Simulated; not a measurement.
# Sb_O in LiTaO3 (R3c), charge 0, part 2 of 2

Aim: the structure, spin and electronic states of Sb_O in LiTaO3 (R3c) with charge 0. The model is a cell of 80 host atoms with 1 O taken out and 1 Sb put in.

Plane-wave PAW DFT, PBEsol; relaxation and single points of a defect supercell.

So far: Starting point; Relaxing the atoms, PBEsol.

## Step 3: Single point

Level of this step: plane-wave PAW DFT, PBEsol; single point of a neutral defect supercell on the structure relaxed with PBEsol.

The relaxed structure is kept and the sampling changed to a 2×2×2 shifted mesh. This run also reports how far each state near the gap is spread, and the spin density at the nuclei.

The sampling is now a 2×2×2 shifted mesh.

File q0_M1.point/input.yaml:

```yaml
crystal:
  checkpoint: "../q0_M1.relax.run"
  host: checkpoint
basis:
  ecutwfc: 420
  xc_grid: 2
hamiltonian:
  xc: pbesol
kpoints:
  mp_grid: { grid: [2, 2, 2], shift: [0.5, 0.5, 0.5] }
magnetization:
  spin_polarized: true
  initial_magnetization: 1
  spin_locking: { lock_magnetization: hard }
scf:
  occupations: { method: fermi_dirac, width: 0.01 }
  max_iter: 100
output:
  forces: true
  eigenvalues: true
  charged_corrections:
    epsilon: [5.06, 5.06, 5.17]
    static_epsilon: [42.66, 42.66, 37.55]
    defect_position: [0.682271, 0.362498, 0.558533]
  eigenstates: { localisation: true }
  populations: true
  efg: {}
  band_densities: [{ bands: [v1, v1] }, { bands: [c1, c1] }]
  write_density: true
  write_potential: true
  volumetric_format: npy
checkpoint:
  read: "../q0_M1.relax.run"
  write: "../q0_M1.point.run"
  compress: false
  write_wavefunctions: false
  write_every: 100000
```

Run with:

```
dft run input.yaml --threads 4 --pin off --max-ram 7536MiB --backend cpu --events-out ev --progress --plain --runs-dir out
```

Numbers of over 12 decimals in the logs are rounded to 6 here.

What it wrote:

```text
[...]
crystal.checkpoint: the structure is that of <dir>, a `relax` run, at its step 17: its result, under pbesol at a charge of 0 e; 80 atoms read, 0 with a starting moment; crystal.structure_sha256 for this input is
Sb, Ta: output.efg is read without spin–orbit coupling, which moves field gradients at and beside such atoms by some per cent and up to a factor of two; PAW files take it under magnetization.noncollinear and magnetization.spin_orbit
[...]
Crystal: 80 atoms, lattice volume = 840.170 Å³
Basis set: ecut = 420 eV, 16399 PW (Γ), exchange–correlation on 150×150×150 points (8 copies of the dense FFT grid, shifted against one another)
Bands: 357, of which v1, the nominal top of the filled ones, is band 277 counted from 1 (276 counted from 0)
Symmetry: 1 space group operations
[...]
k-points: 4 of 8 (time reversal used)
[...]
Stability of the state it starts from, as read at its close in the collinear treatment: not read negative (Ritz values of 1 − χ₀K, real part plus size of imaginary part, from 1.1 to 1.4, by its mixing steps under no symmetry); [...]
Starting moments: Σ|m| = 1 μB on 80 of 80 sites; this step starts from the density that it was given
[...]
iter 1 solved again at ethr=6.11e-7 eV; its pass at ethr=3.10e-3 eV (dr2=3.38e-3 eV) is discarded
[...]
SCF iter   8: F=-193010.160042 eV  HF=-193010.160042 eV  |F-HF|=5.59e-9  |Δ(HF+E_count)|=   1.82e-8  Δρ=6.63e-7 (↑6.13e-7 ↓6.63e-7)  dr2=1.27e-8  dr2_m=1.83e-10  M=1.000 μB ∫|m|=1.058 μB  ethr=7.64e-12  ⟨swp⟩=7.4  Hψ=14221  notcnv=0
SCF 1 converged in 8 iterations: F = -193010.160042 eV  dr2 = 1.27e-8
[...]
SCF converged after 8 iterations
[...]
Magnetization: 1.0000 μB (277.0000 up, 276.0000 down)
Absolute magnetization: 1.0643 μB (∫|ρ↑−ρ↓|, with the PAW one-centre terms)
[...]
Per-site moments (μB) at R_I (Å): [(3.0628953961548264e-5, 0.841074), (6.159504092877744e-5, 0.832711), (0.028952, 0.771051), [... 77 left out ...]
Free energy (F): -193010.160042 eV
[...]
Internal energy: -193010.160042 eV  (E = F + TS)
E sigma→0 (E₀):  -193010.160042 eV
Fermi energy:    11.440748 (↑ 11.598892, ↓ 11.034387) eV
[...]
--- Forces (eV/Å), atoms counted from 1 ---
  atom   1  Li     0.00140501    -0.00105674     0.00592206
  atom   2  Li     0.00181228    -0.00019528     0.01033879
  atom   3  Ta     0.11149525     0.00315365    -0.02754907
  [... 11 atoms left out ...]
  atom  15  O     -0.02278750    -0.01745370     0.01500034
  [... 21 atoms left out ...]
  atom  37  O     -0.03507835    -0.01526798     0.00393669
  [... 12 atoms left out ...]
  atom  50  O      0.00346122     0.01521755     0.01635083
  atom  51  Li    -0.00198238     0.00286935     0.00396507
  [... 2 atoms left out ...]
  atom  54  Ta     0.02123710     0.07290093    -0.12087036
  [... 1 atom left out ...]
  atom  56  Sb    -0.04576298    -0.04997647    -0.00095244
  atom  57  O      0.02754122    -0.01788268    -0.00180889
  atom  58  O      0.01249461    -0.03486571     0.05925634
  atom  59  O     -0.00424268    -0.01074491     0.01288774
  [... 21 atoms left out ...]
  max |Σ_I F_I| component: 3.34e-5 eV/Å
--- PAW observables at the nuclei: V_zz in 10²¹ V/m², potentials from the cell's mean, atoms counted from 1 ---
  [... 4 lines on atoms farther from the defect left out ...]
  atom   3  Ta V_zz =   -15.660499   η = 0.5960   by run symmetry: allowed
            electrostatic potential = -14488.276912 V   contact ρ = 8144241.441381 e/Å³   contact ρ_s (e/Å³): all electrons -0.666084, valence -0.642525
  [... 22 lines on atoms farther from the defect left out ...]
  atom  15  O  V_zz =    +2.044854   η = 0.6689   by run symmetry: allowed
[...]
atom  37  O  V_zz =    -1.707087   η = 0.8828   by run symmetry: allowed
[...]
atom  50  O  V_zz =    -2.575414   η = 0.5690   by run symmetry: allowed
[...]
atom  51  Li V_zz =    +0.143932   η = 0.8905   by run symmetry: allowed
[...]
atom  54  Ta V_zz =   +17.490147   η = 0.5366   by run symmetry: allowed
[...]
atom  56  Sb V_zz =   +65.750673   η = 0.2778   by run symmetry: allowed
[...]
atom  57  O  V_zz =    -2.081740   η = 0.9432   by run symmetry: allowed
[...]
atom  58  O  V_zz =    -1.753042   η = 0.9236   by run symmetry: allowed
[...]
atom  59  O  V_zz =    +2.002560   η = 0.3457   by run symmetry: allowed
[...]
--- Band table (eV; the first three rows and the last of 8) ---
[...]
[... further k-points left out ...]
--- Löwdin populations: 80 sites ---
  site symbol       q [e]    m [muB]
     0     Li      2.2778     0.0002
     1     Li      2.2841     0.0006
     2     Ta     11.6226     0.1064
  [... 11 atoms left out ...]
    14      O      6.7326     0.0085
  [... 21 atoms left out ...]
    36      O      6.7086     0.0029
  [... 12 atoms left out ...]
    49      O      6.7488     0.0599
    50     Li      2.2914     0.0051
  [... 2 atoms left out ...]
    53     Ta     11.5395     0.0265
  [... 1 atom left out ...]
    55     Sb     15.0918     0.4767
    56      O      6.7149     0.0330
    57      O      6.7257     0.0035
    58      O      6.7189     0.0092
  [... 21 atoms left out ...]
  spilling = 0.005297 (of n_electrons = 553.000000)
--- Band densities, each state counted as filled ---
  window                                       electrons  max residual (eV)  cut levels
  bands: [v1, v1]                    1.000000 + 1.000000             1.8e-4           0
  bands: [c1, c1]                    1.000000 + 1.000000             9.0e-5           0
```

Wall time 3.5 min (4 threads of Arm Neoverse V2, shared host); peak memory 5.9 GiB.

Reading the cycles: dr2 is the Hartree energy of the density residual (eV), the measure of convergence; HF is the Harris–Foulkes estimate of the energy, which meets the free energy F at convergence.

Under PBEsol at a 2×2×2 shifted mesh the largest force component on this structure is 0.13 eV/Å, so it isn't at rest in these settings.

From eigenstates.tsv, first k-point; energies on the run's zero. The participation number counts the atoms that a state is spread over, of 80; bands count from 0.

```csv
spin,band,energy (eV),occupation,participation,largest share on,share
down,270,7.871,1.00,33.3,O55,0.07
down,271,7.908,1.00,37.5,O27,0.08
down,272,7.946,1.00,36.2,O66,0.05
down,273,7.988,1.00,29.0,O57,0.10
down,274,10.342,1.00,5.7,Sb56,0.37
down,275,10.449,1.00,6.4,Sb56,0.34
down,276,11.611,0.00,11.9,Sb56,0.25
down,277,11.935,0.00,19.6,Ta4,0.11
down,278,12.003,0.00,29.1,Ta53,0.08
down,279,12.051,0.00,34.5,Ta3,0.05
down,280,12.100,0.00,29.7,Ta73,0.08
up,271,7.899,1.00,37.4,O27,0.07
up,272,7.936,1.00,35.8,O66,0.06
up,273,7.980,1.00,30.9,O57,0.08
up,274,10.200,1.00,5.7,Sb56,0.37
up,275,10.344,1.00,6.4,Sb56,0.34
up,276,11.246,1.00,7.9,Sb56,0.32
up,277,11.928,0.00,19.7,Ta4,0.11
up,278,11.983,0.00,31.5,Ta44,0.06
up,279,12.022,0.00,32.8,Ta3,0.06
up,280,12.081,0.00,28.2,Ta73,0.08
up,281,12.194,0.00,27.8,Ta43,0.08
```

Under PBEsol at the first k-point of a 2×2×2 shifted mesh, the highest filled state is spin up, spread over 8 of 80 atoms, and the lowest empty one, 0.36 eV above it, is spin down, spread over 12 of 80 atoms.

Löwdin populations of the atoms near the centre, and their excess over far atoms of the same element, which can also hold differences between inequivalent host sites (the log counts sites from 0):

```csv
atom,distance from the centre (Å),electrons,excess
Sb56,0.79,15.092,-
Ta3,2.22,11.623,0.271
Ta54,2.29,11.539,0.188
Li51,2.46,2.291,0.010
O58,2.70,6.726,-0.005
O15,2.83,6.733,0.002
O59,2.84,6.719,-0.012
O37,2.88,6.709,-0.022
```

The largest moments in the atoms' spheres: Sb56 0.14, O50 0.06, O57 0.03, Ta3 0.03, O68 0.03, O70 0.02 μB.

Contact couplings A = (2/3) μ0 ge μB gN μN ρs / (2S h), for each element's most abundant magnetic isotope:

```csv
atom,isotope,distance from the centre (Å),contact spin density (e/Å³),A (MHz)
Ta3,181Ta,2.22,-0.666,-53.5
O50,17O,2.96,0.583,-52.4
O70,17O,2.97,0.334,-30.0
Sb56,121Sb,0.79,-0.151,-24.0
Ta44,181Ta,3.75,-0.233,-18.7
Ta54,181Ta,2.29,-0.201,-16.1
Ta14,181Ta,4.58,0.151,12.1
Ta64,181Ta,3.83,-0.147,-11.8
O57,17O,2.96,0.122,-11.0
O15,17O,2.83,0.105,-9.4
```

Spin density in the ac plane at fractional y = 0.362, through the centre, with atoms of Li and O and Sb within 0.45 Å of it.

Ten even steps from '0' (-0.18 × 1e-2 e/Å³) to '9' (4.19 × 1e-2 e/Å³), each cell a mean:
```
0000000000000000000000000000000
0000000000000000000000000000000
0000000000000000000000000000000
0000000000000000000000000000000
0000000000000000000000000000000
0000000000000000000000000000000
0000000000000000000012110000000
0000000010000000000024541000000
0000000011100000000024774101100
0000000000000100121003798410210
0000011000000110244310269730010
0000000000000000146651375652000
0000000000000000013676376353100
0000000000000000001246531012100
0000000000000000000012343100000
0000000000000000000000112100000
0000000000000000000010000000000
0000000000000000000000000000000
0000000000000000000011100000000
0000000000000000000001210000000
0000000000000000000000000000000
0000000000000000000000000000000
0000000000000000000000000000000
0000000000000000000000000000000
```
Columns run along a (10.9 Å), rows up along c (10.9 Å). Atoms in or near the plane, at fractional coordinates: Li at (0.39, 0.39), O at (0.17, 0.07), Li at (0.39, 0.89), O at (0.42, 0.61), O at (0.18, 0.56), Li at (0.99, 0.27), O at (0.93, 0.12), O at (0.68, 0.06), Li at (0.89, 0.89), Sb at (0.76, 0.48).

Valence density in the ac plane at fractional y = 0.362, through the centre, with atoms of Li and O and Sb within 0.45 Å of it. It is the smooth field of the valence electrons, not physical close to the nuclei.

Values in e/Å³, 13 rows by 16 columns, each cell a mean:
```
 0  0  0  0  0  0  1  0  0  0  0  0  0  0  1  0
 0  1  1  0  0  0  2  1  0  1  1  0  0  0  3  1
 0  0  1  1  0  0  0  0  0  0  1  1  0  0  0  0
 0  0  0  1  0  0  0  0  0  0  0  0  0  0  0  0
 0  0  1  1  0  1  2  0  0  0  0  0  0  1  2  1
 0  1  4  4  0  0  2  2  0  0  1  2  1  0  1  1
 0  0  1  2  1  0  0  0  0  0  1  6 12  1  0  0
 0  1  0  0  0  0  3  0  0  0  0  1  4  2  0  0
 0  1  2  1  0  0  1  0  0  1  1  0  0  0  0  0
 1  0  1  1  0  0  0  0  0  0  1  1  0  0  0  0
 0  0  0  0  0  0  0  0  0  0  0  1  0  0  1  0
 0  1  4  2  0  0  2  1  0  1  3  2  0  1  3  1
 0  0  2  3  1  0  1  1  0  0  3  4  1  0  1  1
```
Columns run along a (10.9 Å), rows up along c (10.9 Å). Atoms in or near the plane, at fractional coordinates: Li at (0.39, 0.39), O at (0.17, 0.07), Li at (0.39, 0.89), O at (0.42, 0.61), O at (0.18, 0.56), Li at (0.99, 0.27), O at (0.93, 0.12), O at (0.68, 0.06), Li at (0.89, 0.89), Sb at (0.76, 0.48).

Electrostatic potential energy in the ac plane at fractional y = 0.362, through the centre, with atoms of Li and O and Sb within 0.45 Å of it. With pseudopotentials it is smooth inside the atoms' cores, unlike the true potential.

Ten even steps from '_' (-24 eV) to '@' (14 eV), each cell a mean:
```
@@%%%%%%%%@@@@@@@@@@##**##%%@@@@@@%%%%%%@@@@##%%@@%%####%%@@@@
@@@@@@@@@@@@@@@@@@@@##--::==%%@@@@@@@@@@@@@@@@@@@@%%==::==##@@
@@@@@@%%@@@@@@@@@@@@%%++::::++%%@@@@%%##@@@@@@@@@@@@**::..==%%
@@@@@@**++%%@@@@@@@@@@%%##++**%%@@@@##--==%%@@@@@@@@@@##====##
@@@@@@##++++%%@@@@@@@@@@@@@@%%@@@@@@%%**==**%%@@@@@@@@@@%%%%%%
@@@@@@%%##++**##%%@@@@@@@@@@@@@@@@@@@@%%**++**##@@@@@@@@@@@@@@
@@@@@@%%##++==++##%%@@@@@@@@@@@@@@@@@@%%##**++**%%@@@@@@@@@@@@
@@@@@@@@%%##++++**%%%%%%@@@@@@@@@@@@@@@@%%##****##%%%%**##@@@@
%%%%@@%%++**######%%%%--::**%%@@@@@@@@@@@@%%%%%%%%@@%%--..++%%
####%%**____::##%%%%%%==____++%%%%@@@@%%##****##%%@@@@##----**
##**####::____::%%@@@@@@++::==%%%%%%@@%%++::::--++##@@@@@@%%%%
%%########--....##@@@@@@@@@@%%@@@@%%@@%%++::::::::--##@@@@@@@@
@@%%%%%%%%@@%%%%@@@@##**##@@@@@@@@@@@@@@##==::::::::==%%@@@@@@
@@@@@@@@@@@@@@@@@@@@**--::++%%@@@@@@@@@@@@##==::::::--##@@@@@@
@@@@%%****@@@@@@@@@@%%==..::**@@@@@@@@@@@@@@%%**====++##%%%%@@
##%%%%--__==%%@@@@@@@@%%**==**%%@@@@##**%%@@@@@@%%%%%%%%%%##**
--**%%##--::##@@@@@@@@@@@@%%%%@@@@@@%%++**##%%@@@@@@@@@@@@##==
--==##%%##****##%%@@@@@@@@@@@@@@@@@@%%##++==++##%%@@@@@@@@%%**
####%%%%%%##****##%%@@@@@@@@@@@@@@@@@@##++----++##@@@@@@@@@@@@
@@@@@@%%%%%%##****%%@@@@@@@@@@@@@@@@@@%%##++--==**%%%%%%@@@@@@
%%@@%%**--++######%%%%##++##%%%%%%@@@@##**##****##%%**::--##%%
%%%%%%==____::##%%@@@@##::__++####%%%%::__..++%%%%%%%%::__..##
########::____--@@@@@@@@##--==########++______**@@@@@@%%==--**
%%####%%%%++::==@@@@@@@@@@@@%%%%%%####%%++..__--%%@@@@@@@@@@%%
```
Columns run along a (10.9 Å; values clipped at the 3rd and 97th percentile), rows up along c (10.9 Å). Atoms in or near the plane, at fractional coordinates: Li at (0.39, 0.39), O at (0.17, 0.07), Li at (0.39, 0.89), O at (0.42, 0.61), O at (0.18, 0.56), Li at (0.99, 0.27), O at (0.93, 0.12), O at (0.68, 0.06), Li at (0.89, 0.89), Sb at (0.76, 0.48).

## Step 4: Another attempt

The same state is set up once more, with less care.

File q0_M1.try0/input.yaml:

```yaml
crystal:
  lattice:
    - [5.13920616, 2.96712202, 9.18299694]
    - [-5.13920616, 2.96712202, 9.18299694]
    - [0.0, -5.93424415, 9.18299691]
  atoms:
    - { symbol: Li, position: [0.13571346, 0.14184179, 0.14892915] }
    - { symbol: Li, position: [0.3878853, 0.39178449, 0.38890207] }
    - { symbol: Ta, position: [0.46587123, 0.52443812, 0.49739963] }
[... 11 atom lines left out ...]
    - { symbol: O, position: [0.42468625, 0.31513762, 0.61181628] }
[... 21 atom lines left out ...]
    - { symbol: O, position: [0.36175958, 0.55559327, 0.68877225] }
[... 12 atom lines left out ...]
    - { symbol: O, position: [0.79894681, 0.11702167, 0.43893665] }
    - { symbol: Li, position: [0.61524045, 0.13763625, 0.64746415] }
[... 2 atom lines left out ...]
    - { symbol: Ta, position: [0.7482933, 0.24194137, 0.77535671] }
[... 1 atom line left out ...]
    - { symbol: Sb, position: [0.75917755, 0.35627671, 0.48303498] }
    - { symbol: O, position: [0.87838715, 0.03698752, 0.70337565] }
    - { symbol: O, position: [0.56095376, 0.18264499, 0.85986379] }
    - { symbol: O, position: [0.61003568, 0.43366205, 0.81013099] }
[... 8 atom lines left out ...]
    - { symbol: O, position: [0.54840218, 0.69213802, 0.35834507] }
[... 1 atom line left out ...]
    - { symbol: O, position: [0.8066758, 0.60808227, 0.4333284] }
[... 9 atom lines left out ...]
    - { symbol: O, position: [0.80588123, 0.61249089, 0.93038154] }
  host:
    repeats: [2, 2, 2]
    atoms:
      - { symbol: Li, position: [0.28240328, 0.28240328, 0.28240328] }
      - { symbol: Li, position: [0.78240328, 0.78240328, 0.78240328] }
      # ... 8 more atoms of the perfect host
basis:
  ecutwfc: "120 eV"
  xc_grid: 2
hamiltonian:
  xc: pbesol
kpoints:
  mp_grid: { grid: [1, 1, 1], shift: [0.25, 0.25, 0.25] }
magnetization:
  spin_polarized: true
  initial_magnetization: 1
  spin_locking: { lock_magnetization: hard }
scf:
  occupations: { method: fixed }
  max_iter: 100
output:
  forces: true
  eigenvalues: true
  charged_corrections:
    epsilon: [5.06, 5.06, 5.17]
    static_epsilon: [42.66, 42.66, 37.55]
    defect_position: [0.682271, 0.362498, 0.558533]
```

What it wrote:

```text
[...]
Warning: basis.ecutwfc = 120 eV is below the records' recommended 420 eV, and the density's cutoff is lower with it unless basis.ecutrho_ratio is high enough to keep the records' density cutoff: compare with a run at a higher cutoff
[...]
Crystal: 80 atoms, lattice volume = 840.170 Å³
Basis set: ecut = 120 eV, 2519 PW (Γ), exchange–correlation on 80×80×80 points (8 copies of the dense FFT grid, shifted against one another)
Bands: 357, of which v1, the nominal top of the filled ones, is band 277 counted from 1 (276 counted from 0)
Symmetry: 1 space group operations
[...]
k-points: 1
[...]
Starting moments: Σ|m| = 1 μB on 80 of 80 sites
[...]
SCF iter   1: F=—  HF=-191196.106417 eV  |F-HF|=—  |Δ(HF+E_count)|=         —  Δρ=2.43e-1 (↑2.43e-1 ↓2.42e-1)  dr2=1.12e3  dr2_m=1.77e-2  M=1.000 μB ∫|m|=1.014 μB  β_m=0.30  ethr=3.10e-3  ⟨swp⟩=4.0  Hψ=2440  notcnv=0  defer=148
[...]
SCF iter  12: F=-190676.089526 eV  HF=-190676.089526 eV  |F-HF|=3.70e-9  |Δ(HF+E_count)|=   6.17e-9  Δρ=3.66e-7 (↑3.63e-7 ↓3.66e-7)  dr2=7.42e-9  dr2_m=9.07e-12  M=1.000 μB ∫|m|=1.052 μB  ethr=1.81e-11  ⟨swp⟩=11.5  Hψ=3150  notcnv=0
SCF 1 converged in 12 iterations: F = -190676.089526 eV  dr2 = 7.42e-9
[...]
SCF converged after 12 iterations
[...]
Magnetization: 1.0000 μB (277.0000 up, 276.0000 down)
Absolute magnetization: 1.0535 μB (∫|ρ↑−ρ↓|, with the PAW one-centre terms)
[...]
Per-site moments (μB) at R_I (Å): [(3.2492011195426984e-5, 0.841074), (0.00018541, 0.832711), (0.00590662, 0.771051), [... 77 left out ...]
Free energy (F): -190676.089526 eV
[...]
Internal energy: -190676.089526 eV  (E = F + TS)
E sigma→0 (E₀):  -190676.089526 eV
Fermi energy:    11.698686 (↑ 11.698686, ↓ 11.077913) eV
[...]
--- Forces (eV/Å), atoms counted from 1 ---
  atom   1  Li     0.16326719     0.38884187     0.18150367
  atom   2  Li     0.00299803    -0.30910895     0.01006669
  atom   3  Ta    -4.42209546    -0.78478254     3.96116710
  [... 11 atoms left out ...]
  atom  15  O     -1.10432600    -2.61026443    -1.24938148
  [... 21 atoms left out ...]
  atom  37  O      2.12943148     3.89086180    -2.99403203
  [... 12 atoms left out ...]
  atom  50  O     -0.16337732     2.24192738    -2.84354768
  atom  51  Li     0.09293459     0.08344011     0.76052193
  [... 2 atoms left out ...]
  atom  54  Ta    -1.97121173    -0.27651633     4.75219550
  [... 1 atom left out ...]
  atom  56  Sb    -1.74792906    -1.24424942    -0.05754118
  atom  57  O      2.47867458     3.50066884    -3.02811682
  atom  58  O      2.00672922    -1.28477189    -1.33981690
  atom  59  O      4.04982150     0.39401800    -2.23234904
  [... 21 atoms left out ...]
  max |Σ_I F_I| component: 1.57e-3 eV/Å
--- Band table (eV) ---
[...]
```

It took 14 s on 4 threads; peak memory 0.9 GiB; 54 s of CPU time.

The run finished. A setting was moved off its sound value on purpose, so it serves as a test and not as the result.

The fault put into the input: a cutoff far too low.

What was changed: basis.ecutwfc = "120 eV" (was 420).

## Step 5: What came out

| Quantity | Value |
| --- | --- |
| charge | 0 |
| total moment | 1.00 μB, locked in the input |
| energy gained in the first finished relaxation of this state as set up | 15.43 eV, from the randomly displaced start |
| largest displacement from the ideal sites | 1.13 Å |
| neighbours of Sb56 | Li 2.37, Ta 2.62, Ta 2.66, O 2.68, Li 2.77, O 2.78 Å |
| move of Sb56 off its site | 0.78 Å |
| highest filled state at the first k-point | spin up, spread over 8 of 80 atoms |
| lowest empty state at the first k-point | 0.36 eV above it, spin down, spread over 12 of 80 atoms |
| largest contact hyperfine coupling | -53 MHz (181Ta, Ta3) |

What this shows: At charge 0 the cell relaxes by 15.43 eV from its start (a figure that depends in part on that start) in its first finished relaxation; after the last one (PBEsol) atoms stand up to 1.13 Å from the ideal sites; at the first k-point the highest filled state is spread over 8 of 80 atoms and the lowest empty one lies 0.36 eV above it. The energy fell by 15.428 eV from the randomly displaced start; against the sites as typed, Li42 ends farthest off, by 1.13 Å, once the mean shift is taken out. Sb56 ends 0.79 Å from where it was put, so the defect's name tells the start alone. Keep in mind: PBEsol makes the gap too small and tends to spread out bound carriers; spin–orbit coupling, which can matter with heavy atoms, is left out; force components of up to 0.13 eV/Å remain in a run at the final settings.

[Logs are printed without paths, hosts, clocks, repeated set-up lines and the standing remarks that a program may print on its own settings, such as how far it seeks lower states.]

[Hosts, paths, dates, database ids (printed as entryN), source tags and the programs' standing remarks are cut or masked in the printed files.]

[A defect's name tells the site on which it was built; relaxed atoms can leave that site.]

[For some hosts the program warned that the k-mesh of the response run may be too coarse for force constants and the static dielectric constant; such warnings are not shown here.]
